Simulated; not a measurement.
## The hydrogen interstitial H_i (6-fold void) in BN (P6_3mc) at charge 0

How does the lattice of BN (P6_3mc) respond to H_i (6-fold void) at charge 0, and which states lie at the filling edge? The model is a cell of 128 host atoms with 1 H put in.

Main program and level: unnamed code; plane-wave PAW DFT, r2SCAN; relaxation and single points of a defect supercell.

**1. The starting structure**

The cell holds 129 atoms: 64 B, 64 N and 1 H. Cell: a = 12.182 Å, b = 12.182 Å, c = 9.832 Å, α = 126.2°, β = 126.2°, γ = 92.6°. It derives from BN (space group P6_3mc). Nearest the centre at fractional (0.047, 0.047, 0.000): H129 at 0.00 Å, B116 at 1.67 Å, N58 at 1.67 Å, B1 at 1.67 Å, N11 at 1.67 Å, B67 at 1.67 Å, N9 at 1.67 Å, B87 at 1.97 Å.

Screening for the image-charge correction: ε∞ = (4.59, 4.59, 4.76), ε0 = (6.67, 6.67, 7.23), computed on the host (DFPT, PBEsol, on the r2SCAN cell), and a cell off the functional's own equilibrium shifts the ionic part.

The cell's shortest repeat is 9.8 Å.

The total moment is held at 1 μB.

**2. Relaxing the atoms, r2SCAN**

Each atom starts 0.05 Å or so off its site in a random direction: a symmetric start keeps its symmetry, and would miss off-centre moves and Jahn–Teller distortions. Forces are taken at one point at (¼, ¼, ¼). The electron count is odd, so at least one spin is unpaired; this run locks the moment at 1 μB.

Contents of q0_M1.relax/input.yaml:

```yaml
crystal:
  lattice:
    - [-3.81497882, 2.20257905, 4.20687859]
    - [3.81497882, -2.20257905, 4.20687859]
    - [1.27165961, 2.20257905, -4.20687859]
  atoms:
    - { symbol: B, position: [0.33368227, 0.16701561, 0.5] }
    - { symbol: B, position: [0.33368227, 0.66701561, 0.0] }
    - { symbol: B, position: [0.83368227, 0.16701561, 0.0] }
    - { symbol: B, position: [0.83368227, 0.66701561, 0.5] }
    - { symbol: B, position: [0.41701561, 0.08368227, 0.0] }
    - { symbol: B, position: [0.41701561, 0.58368227, 0.5] }
    - { symbol: B, position: [0.91701561, 0.08368227, 0.5] }
    - { symbol: B, position: [0.91701561, 0.58368227, 0.0] }
    - { symbol: "N", position: [0.02098439, 0.35431773, 0.0] }
    - { symbol: "N", position: [0.02098439, 0.85431773, 0.5] }
    - { symbol: "N", position: [0.52098439, 0.35431773, 0.5] }
    - { symbol: "N", position: [0.52098439, 0.85431773, 0.0] }
    - { symbol: "N", position: [0.10431773, 0.27098439, 0.5] }
    - { symbol: "N", position: [0.10431773, 0.77098439, 0.0] }
    - { symbol: "N", position: [0.60431773, 0.27098439, 0.0] }
    - { symbol: "N", position: [0.60431773, 0.77098439, 0.5] }
  supercell: [2, 2, 2]
  defects: [{ interstitial: { symbol: H, position: [0.047, 0.047, 0.0] } }]
basis:
  ecutwfc: 500
  xc_grid: 2
hamiltonian:
  xc: r2scan
  pseudopotentials: { kind: paw, paw: { folder: soft_1 } }
kpoints:
  mp_grid: { grid: [1, 1, 1], shift: [0.25, 0.25, 0.25] }
magnetization:
  spin_polarized: true
  initial_magnetization: 1
  spin_locking: { lock_magnetization: hard }
scf:
  occupations: { method: fixed }
  max_iter: 80
output:
  forces: true
  charged_corrections: { epsilon: [4.59, 4.59, 4.76], static_epsilon: [6.67, 6.67, 7.23] }
relax:
  f_tol: 0.02
  max_steps: 80
  random_displacement: { amplitude: 0.05, seed: 6601 }
checkpoint:
  write: "../q0_M1.relax.run"
  compress: false
  write_wavefunctions: true
  write_every: 100000
```

Launch:

```sh
> dft run input.yaml --threads 8 --pin off --max-ram 22609MiB --backend cpu --events-out ev --progress --plain --runs-dir out
```

Numbers of over 12 decimals in the logs are rounded to 6 here.

Log:

```text
[... repeated set-up lines and file paths are left out, and long positions are rounded to six places ...]
Warning: This run holds its total moment fixed (magnetization.spin_locking.lock_magnetization: hard) and mixes its density by anderson or broyden (scf.mixing.algorithm, typed or taken by auto). [...]
Engine: dft, aarch64-unknown-linux-gnu
Pseudopotentials: kind: paw
Pseudopotential: B, paw, valence charge 3, recommended cutoff 500 eV (meta_gga), soft_1/B.paw
Pseudopotential: N, paw, valence charge 5, recommended cutoff 500 eV (meta_gga), soft_1/N.paw
Pseudopotential: H, paw, valence charge 1, recommended cutoff 500 eV (meta_gga), soft_1/H.paw
Functional definition: r2SCAN
  parameter k0 = 0.174
  parameter k1 = 0.065
  parameter a1 = 4.9479
  exchange = r2scan_x(k0 = k0, k1 = k1, a1 = a1)
  correlation = r2scan_c
Crystal: 129 atoms, lattice volume = 754.123 Å³
Basis set: ecut = 500 eV, 19137 PW (Γ), exchange–correlation on 180×180×144 points (8 copies of the dense FFT grid, shifted against one another)
Bands: 386, of which v1, the nominal top of the filled ones, is band 257 counted from 1 (256 counted from 0)
Symmetry: 1 space group operations
k-points: 1
Non-local potential: B, projectors of the file, l = 0: 2, l = 1: 2, l = 2: 1
Non-local potential: N, projectors of the file, l = 0: 2, l = 1: 2, l = 2: 1
Non-local potential: H, projectors of the file, l = 0: 2, l = 1: 1
PAW form: soft (Blöchl's): semilocal exchange-correlation on the pseudo side does not see the compensation charge
PAW frozen core: B, regenerated for the run's functional (the file was generated under x = pbe(κ = 0.804, μ = 0.219515), c = pbe(β = 0.066725))
PAW frozen core: N, regenerated for the run's functional (the file was generated under x = pbe(κ = 0.804, μ = 0.219515), c = pbe(β = 0.066725))
PAW one-centre angular grid: B, 302 points (default); XC on 223 of its mesh's 2233 points in the sphere
PAW one-centre angular grid: N, 302 points (default); XC on 160 Gauss nodes
PAW one-centre angular grid: H, 302 points (default); XC on 160 Gauss nodes
Initial density: superposition of atomic densities (chi_scale 0.1, normalization cell, long waves kept (reshape's long-wave potential 0.06 eV rms))
Starting moments: Σ|m| = 1 μB on 129 of 129 sites
Initial wavefunctions: pseudopotential atomic-orbital guess
Functional: x = r2scan, c = r2scan; τ floored in thin density (d = 2e-4 eV/Å³)
SCF iter   1: F=—  HF=-34835.911655 eV  |F-HF|=—  |Δ(HF+E_count)|=         —  Δρ=7.34e-2 (↑7.34e-2 ↓7.33e-2)  dr2=1.31e2  dr2_τ=7.96e0  dr2_m=3.08e-1  M=1.000 μB ∫|m|=1.004 μB  β_m=1.20  ethr=3.10e-3  ⟨swp⟩=5.0  Hψ=2616  notcnv=0  defer=254
preconditioner: auto → Resta (q_TF=auto, 2.559 Å⁻¹)  ε∞=3.5  [insulator: Δε(μ)=3.879 eV  Ē_g=19.240 eV  n_scr=192 (ndim 8)  ℏωp=30.6 eV  f_vac=0.000  ε∞_Penn≈3.5]
spin=Collinear: Resta preconditioning applied to the charge; magnetization (m = ρ↑ − ρ↓) channel mixes plain (no charge-response kernel on spin).
SCF iter   2: F=—  HF=-34820.560877 eV  |F-HF|=—  |Δ(HF+E_count)|=    1.54e1  Δρ=4.66e-2 (↑4.65e-2 ↓4.66e-2)  dr2=4.99e1  dr2_τ=4.35e-1  dr2_m=6.91e-3  M=1.000 μB ∫|m|=1.141 μB  β_m=1.20  ethr=3.10e-3  ⟨swp⟩=3.0  Hψ=1306  notcnv=0  defer=251  κ⁻¹=1.0e0(r=1)
SCF iter   3: F=—  HF=-34818.940149 eV  |F-HF|=—  |Δ(HF+E_count)|=    1.62e0  Δρ=2.32e-2 (↑2.32e-2 ↓2.31e-2)  dr2=1.01e1  dr2_τ=7.66e-2  dr2_m=3.71e-3  M=1.000 μB ∫|m|=1.174 μB  β_m=1.20  ethr=3.10e-3  ⟨swp⟩=2.5  Hψ=1156  notcnv=0  defer=251  κ⁻¹=1.0e-1(r=2)
SCF iter   4: F=—  HF=-34819.749746 eV  |F-HF|=—  |Δ(HF+E_count)|=   8.10e-1  Δρ=1.28e-2 (↑1.28e-2 ↓1.28e-2)  dr2=2.96e0  dr2_τ=2.69e-2  dr2_m=4.22e-4  M=1.000 μB ∫|m|=1.160 μB  β_m=1.20  ethr=1.97e-3  ⟨swp⟩=2.5  Hψ=669  notcnv=0  defer=252  κ⁻¹=1.5e-2(r=3)
SCF iter   5: F=—  HF=-34819.740478 eV  |F-HF|=—  |Δ(HF+E_count)|=   9.27e-3  Δρ=1.97e-3 (↑1.93e-3 ↓1.97e-3)  dr2=3.70e-2  dr2_τ=2.11e-3  dr2_m=6.82e-4  M=1.000 μB ∫|m|=1.143 μB  β_m=1.20  ethr=5.77e-4  ⟨swp⟩=3.5  Hψ=984  notcnv=0  defer=255  κ⁻¹=2.8e-4(r=4)
SCF iter   6: F=—  HF=-34819.760536 eV  |F-HF|=—  |Δ(HF+E_count)|=   2.01e-2  Δρ=1.38e-3 (↑1.35e-3 ↓1.38e-3)  dr2=1.91e-2  dr2_τ=6.24e-4  dr2_m=4.16e-5  M=1.000 μB ∫|m|=1.131 μB  β_m=1.20  ethr=7.20e-6  ⟨swp⟩=3.0  Hψ=1046  notcnv=0  defer=255  κ⁻¹=7.5e-5(r=5)
SCF iter   7: F=—  HF=-34819.777230 eV  |F-HF|=—  |Δ(HF+E_count)|=   1.67e-2  Δρ=3.11e-4 (↑3.11e-4 ↓2.65e-4)  dr2=9.91e-4  dr2_τ=2.88e-5  dr2_m=5.03e-5  M=1.000 μB ∫|m|=1.131 μB  β_m=1.20  ethr=3.72e-6  ⟨swp⟩=2.5  Hψ=982  notcnv=0  defer=255  κ⁻¹=1.7e-5(r=6)
SCF iter   8: F=—  HF=-34819.777902 eV  |F-HF|=—  |Δ(HF+E_count)|=   6.72e-4  Δρ=1.08e-4 (↑1.08e-4 ↓1.06e-4)  dr2=1.87e-4  dr2_τ=3.58e-6  dr2_m=1.03e-6  M=1.000 μB ∫|m|=1.128 μB  β_m=1.20  ethr=1.93e-7  ⟨swp⟩=2.0  Hψ=1294  notcnv=0  defer=255  κ⁻¹=2.9e-6(r=7)
SCF iter   9: F=—  HF=-34819.777952 eV  |F-HF|=—  |Δ(HF+E_count)|=   4.93e-5  Δρ=4.88e-5 (↑4.60e-5 ↓4.88e-5)  dr2=3.16e-5  dr2_τ=1.07e-6  dr2_m=5.84e-7  M=1.000 μB ∫|m|=1.127 μB  β_m=1.20  ethr=3.64e-8  ⟨swp⟩=2.0  Hψ=915  notcnv=0  defer=255  κ⁻¹=5.0e-7(r=8)
SCF iter  10: F=-34819.777985 eV  HF=-34819.777977 eV  |F-HF|=7.77e-6  |Δ(HF+E_count)|=   2.57e-5  Δρ=2.37e-5 (↑2.29e-5 ↓2.37e-5)  dr2=6.75e-6  dr2_τ=2.65e-7  dr2_m=3.54e-8  M=1.000 μB ∫|m|=1.127 μB  ethr=1.95e-9  ⟨swp⟩=3.5  Hψ=1807  notcnv=0
SCF 1 converged in 10 iterations: F = -34819.777985 eV  dr2 = 6.75e-6
  greatest PAW one-centre occupation: 0.810 electrons in one spin orbital (limit 2), on the N atom at site 127 (counted from 0), in its partial waves of l = 0
relax step   1: F+E_penalty+E_count = -34819.77798522 eV  Δ(F+E_penalty+E_count) = +0.000e0 eV  max|allowed force component| = 2.690e0 eV/Å  Δτ_max = 0.0000 Å  (10 SCF iters, dr2 threshold 1.00e-5 eV, accepted)
[... the SCF cycles and remarks between the steps are left out from here to the last step ...]
relax step   2: F+E_penalty+E_count = -34824.33604179 eV  Δ(F+E_penalty+E_count) = -4.558e0 eV  max|allowed force component| = 1.318e0 eV/Å  Δτ_max = 0.0645 Å  (7 SCF iters, dr2 threshold 1.00e-4 eV, accepted)
relax step   3: F+E_penalty+E_count = -34825.63579946 eV  Δ(F+E_penalty+E_count) = -1.300e0 eV  max|allowed force component| = 1.064e-1 eV/Å  Δτ_max = 0.1053 Å  (7 SCF iters, dr2 threshold 1.00e-4 eV, accepted)
relax step   4: F+E_penalty+E_count = -34825.64054285 eV  Δ(F+E_penalty+E_count) = -4.743e-3 eV  max|allowed force component| = 3.752e-2 eV/Å  Δτ_max = 0.0042 Å  (6 SCF iters, dr2 threshold 7.07e-7 eV, accepted)
SCF iter   1: F=—  HF=-34825.640822 eV  |F-HF|=—  |Δ(HF+E_count)|=         —  Δρ=1.01e-4 (↑1.01e-4 ↓6.25e-5)  dr2=8.03e-5  dr2_τ=4.78e-5  dr2_m=2.12e-5  M=1.000 μB ∫|m|=1.132 μB  β_m=1.20  ethr=2.31e-7  ⟨swp⟩=4.5  Hψ=1458  notcnv=0  defer=255
SCF iter   2: F=—  HF=-34825.640817 eV  |F-HF|=—  |Δ(HF+E_count)|=   4.22e-6  Δρ=4.70e-5 (↑4.70e-5 ↓4.47e-5)  dr2=3.86e-5  dr2_τ=1.74e-7  dr2_m=2.06e-7  M=1.000 μB ∫|m|=1.132 μB  β_m=1.20  ethr=1.57e-8  ⟨swp⟩=3.0  Hψ=1304  notcnv=0  defer=247  κ⁻¹=1.0e0(r=1)
SCF iter   3: F=—  HF=-34825.640824 eV  |F-HF|=—  |Δ(HF+E_count)|=   6.92e-6  Δρ=2.98e-5 (↑2.92e-5 ↓2.98e-5)  dr2=1.49e-5  dr2_τ=7.53e-8  dr2_m=2.99e-8  M=1.000 μB ∫|m|=1.132 μB  β_m=1.20  ethr=7.52e-9  ⟨swp⟩=2.0  Hψ=912  notcnv=0  defer=247  κ⁻¹=7.3e-2(r=2)
SCF iter   4: F=—  HF=-34825.640830 eV  |F-HF|=—  |Δ(HF+E_count)|=   5.39e-6  Δρ=8.58e-6 (↑6.53e-6 ↓8.58e-6)  dr2=9.14e-7  dr2_τ=8.15e-9  dr2_m=3.39e-8  M=1.000 μB ∫|m|=1.132 μB  β_m=1.20  ethr=2.91e-9  ⟨swp⟩=2.0  Hψ=976  notcnv=0  defer=247  κ⁻¹=6.3e-3(r=3)
SCF iter   5: F=—  HF=-34825.640831 eV  |F-HF|=—  |Δ(HF+E_count)|=   1.30e-6  Δρ=4.13e-6 (↑4.09e-6 ↓4.13e-6)  dr2=3.32e-7  dr2_τ=2.10e-9  dr2_m=2.49e-9  M=1.000 μB ∫|m|=1.132 μB  β_m=1.20  ethr=1.78e-10  ⟨swp⟩=2.0  Hψ=1036  notcnv=0  defer=247  κ⁻¹=2.0e-3(r=4)
SCF iter   6: F=-34825.640831 eV  HF=-34825.640831 eV  |F-HF|=7.19e-9  |Δ(HF+E_count)|=   1.68e-7  Δρ=1.67e-6 (↑1.67e-6 ↓1.37e-6)  dr2=3.95e-8  dr2_τ=4.98e-10  dr2_m=9.70e-10  M=1.000 μB ∫|m|=1.132 μB  ethr=1.95e-11  ⟨swp⟩=1.5  Hψ=2012  notcnv=0
SCF 5 converged in 6 iterations: F = -34825.640831 eV  dr2 = 3.95e-8
relax step   5: F+E_penalty+E_count = -34825.64083112 eV  Δ(F+E_penalty+E_count) = -2.883e-4 eV  max|allowed force component| = 1.954e-2 eV/Å  Δτ_max = 0.0035 Å  (6 SCF iters, accepted)
NSCF: frozen V_eff on 1 k-points
the band table was solved once a step of the walk had ended and its energy, with any forces and stress, was formed, with the checks that follow a solve (4051 applications of the Hamiltonian). They found nothing against the state; [...]
iter 1 solved again at ethr=7.70e-12 eV; its pass at ethr=3.10e-3 eV (dr2=3.95e-8 eV) is discarded
SCF iter   1: F=—  HF=-34825.640831 eV  |F-HF|=—  |Δ(HF+E_count)|=         —  Δρ=1.67e-6 (↑1.67e-6 ↓1.37e-6)  dr2=3.95e-8  dr2_τ=4.99e-10  dr2_m=9.71e-10  M=1.000 μB ∫|m|=1.132 μB  β_m=1.20  ethr=7.70e-12  ⟨swp⟩=1.0  Hψ=2142  notcnv=0
SCF iter   2: F=-34825.640831 eV  HF=-34825.640831 eV  |F-HF|=5.77e-9  |Δ(HF+E_count)|=   5.70e-9  Δρ=1.12e-6 (↑1.12e-6 ↓1.10e-6)  dr2=2.13e-8  dr2_τ=1.85e-10  dr2_m=3.45e-11  M=1.000 μB ∫|m|=1.132 μB  ethr=7.70e-12  ⟨swp⟩=3.0  Hψ=1295  notcnv=0
SCF 6 converged in 2 iterations: F = -34825.640831 eV  dr2 = 2.13e-8
NSCF: frozen V_eff on 1 k-points
the band table was solved once a step of the walk had ended and its energy, with any forces and stress, was formed, with the checks that follow a solve (2411 applications of the Hamiltonian). They found nothing against the state; [...]
SCF converged after 2 iterations
Stability not checked: this state was not tested for a lower state beside it, because the mixer in use, unlike msr1, does not test its closes by its own steps (another_mixer; see scf.mixing.algorithm and scf.lower_state_search)
Magnetization: 1.0000 μB (257.0000 up, 256.0000 down)
Absolute magnetization: 1.1340 μB (∫|ρ↑−ρ↓|, with the PAW one-centre terms)
Spin contamination: 0.0038 ħ² per cell (⟨S²⟩ above its minimum at these occupations)
Per-site moments (μB) at R_I (Å): [(-0.00249141, 0.645927), (0.000233069, 0.643769), (1.0888085847351646e-5, 0.643296), [... 126 left out ...]
Free energy (F): -34825.640831 eV
Harris-Foulkes:  -34825.640831 eV  (|F-HF|=5.77e-9)
Internal energy: -34825.640831 eV  (E = F + TS)
E sigma→0 (E₀):  -34825.640831 eV
Fermi energy:    12.856850 (↑ 12.856850, ↓ 10.730833) eV
--- Per-component energies (eV) ---
  E_band       = 1426.401687
  E_kinetic    = 11804.575533
  E_local      = -10185.753697  (includes V_loc(G=0)·N_el)
  E_nonlocal   = 2667.874362
  E_hartree    = 3185.860029
  E_xc         = -5899.294671
  E_vxc        = -8122.749125  (∫ρ·V_xc dr)
  E_paw        = -13430.053557  (= ΣΔE_a)
  E_vpaw       = -1552.426476  (= ΣTr[D̂ρ^β])
  E_aug_tail   = 0.001348  (compensation charges beyond the density's cutoff)
  E_vtau       = 443.159719  (kinetic-family band-sum trace: ∫τ·v_τ [+ j·A + Jᵃ·Aᵃ] dr)
  E_ewald      = -22965.777728
  E_core_change = -3.072450  (= ΣΔE_core)
  E_smearing   = -0.000000  (= −TS)
  E_closure    = -0.000000  (closes the sum)
  Σ components = -34825.640831   (vs F -34825.640831, Δ=0.00e0)
--- Forces (eV/Å), atoms counted from 1 ---
  atom   1  B      0.00030308    -0.00392678     0.01189588
  atom   2  B      0.00064064    -0.00120616     0.00072398
  [... 3 atoms left out ...]
  atom   6  B     -0.00040416    -0.00070008     0.00039305
  [... 2 atoms left out ...]
  atom   9  N     -0.00116480     0.00087420    -0.00136161
  [... 1 atom left out ...]
  atom  11  N      0.00101848     0.00032250    -0.00236549
  [... 1 atom left out ...]
  atom  13  N      0.00217239    -0.00002759    -0.00037693
  [... 44 atoms left out ...]
  atom  58  N      0.00067786     0.00149266    -0.00189157
  [... 8 atoms left out ...]
  atom  67  B      0.00336764    -0.00207613     0.00665527
  [... 19 atoms left out ...]
  atom  87  B      0.00247578     0.00161794    -0.00037639
  [... 28 atoms left out ...]
  atom 116  B      0.00768395     0.00429082     0.01060274
  [... 12 atoms left out ...]
  atom 129  H     -0.00680963     0.00157578    -0.01961793
  max |Σ_I F_I| component: 2.12e-3 eV/Å
--- Band table (eV) ---
  k-point 0 ↑: bands = ["-9.8928", "-9.8468", "-9.2135", "-9.1631", [... 378 left out ...] "23.8794", "23.8965", "24.1470", "24.1630"]
  k-point 0 ↓: bands = ["-9.8601", "-9.8434", "-9.1752", "-9.1564", [... 378 left out ...] "23.8850", "23.9068", "24.1750", "24.1769"]
--- Relaxed structure (5 steps of the walk, 5 accepted, 0 SCFs on fresh bases) ---
  F+E_penalty+E_count = -34825.64083112 eV   max|allowed force component| = 1.954e-2 eV/Å
  atoms:
    - { symbol: B, position: [0.166487, 0.083455, 0.249673] }
    - { symbol: B, position: [0.167050, 0.334175, 0.000161] }
    [... 3 atoms left out ...]
    - { symbol: B, position: [0.210042, 0.294428, 0.252090] }
    [... 2 atoms left out ...]
    - { symbol: N, position: [0.010639, 0.179659, 0.000154] }
    [... 1 atom left out ...]
    - { symbol: N, position: [0.263832, 0.179567, 0.253294] }
    [... 1 atom left out ...]
    - { symbol: N, position: [0.052275, 0.137583, 0.254808] }
    [... 44 atoms left out ...]
    - { symbol: N, position: [0.010681, 0.926419, 0.747005] }
    [... 8 atoms left out ...]
    - { symbol: B, position: [0.916927, 0.083500, 0.000157] }
    [... 19 atoms left out ...]
    - { symbol: B, position: [0.958105, 0.042485, 0.748210] }
    [... 28 atoms left out ...]
    - { symbol: B, position: [0.916950, 0.833904, 0.750583] }
    [... 12 atoms left out ...]
    - { symbol: H, position: [0.036803, 0.037218, 0.000237] }
```

Wall time 5.9 min (8 threads of Arm Neoverse V2, shared host); peak memory 4.8 GiB.

The steps of the relaxation:

```
step  energy less that of the first step (eV)  largest force component (eV/Å)
   1                                   0.0000                          2.6898
   2                                  -4.5581                          1.3183
   3                                  -5.8578                          0.1064
   4                                  -5.8626                          0.0375
   5                                  -5.8628                          0.0195
```

The atoms that moved most (Å, from the sites as typed, ahead of the random displacement, the mean shift of all atoms taken out):

| atom | dx | dy | dz | length |
| --- | --- | --- | --- | --- |
| H129 | 0.001 | 0.000 | -0.172 | 0.172 |
| N13 | 0.025 | 0.013 | -0.023 | 0.036 |
| N128 | 0.001 | -0.028 | -0.023 | 0.036 |
| N46 | -0.023 | 0.013 | -0.023 | 0.035 |
| N11 | -0.001 | 0.019 | 0.019 | 0.027 |
| N58 | -0.017 | -0.008 | 0.019 | 0.027 |
| N9 | 0.016 | -0.009 | 0.019 | 0.027 |
| B87 | 0.001 | -0.012 | 0.016 | 0.020 |

The largest force component ends at 0.0195 eV/Å, within the tolerance of 0.02 eV/Å. The energy fell by 5.86 eV, counted from the randomly displaced start.

Neighbours of H129 at the end:

```csv
atom,distance (Å)
B67,1.589
B1,1.592
B116,1.592
N9,1.779
N11,1.781
N58,1.781
N13,1.897
N46,1.897
N128,1.898
```

[end of part 1 of 2]

[Logs are printed without paths, hosts, clocks, repeated set-up lines and the standing remarks that a program may print on its own settings, such as how far it seeks lower states.]

[Hosts, paths, dates, database ids (printed as entryN), source tags and the programs' standing remarks are cut or masked in the printed files.]

[A defect's name tells the site on which it was built; relaxed atoms can leave that site.]

[For some hosts the program warned that the k-mesh of the response run may be too coarse for force constants and the static dielectric constant; such warnings are not shown here.]
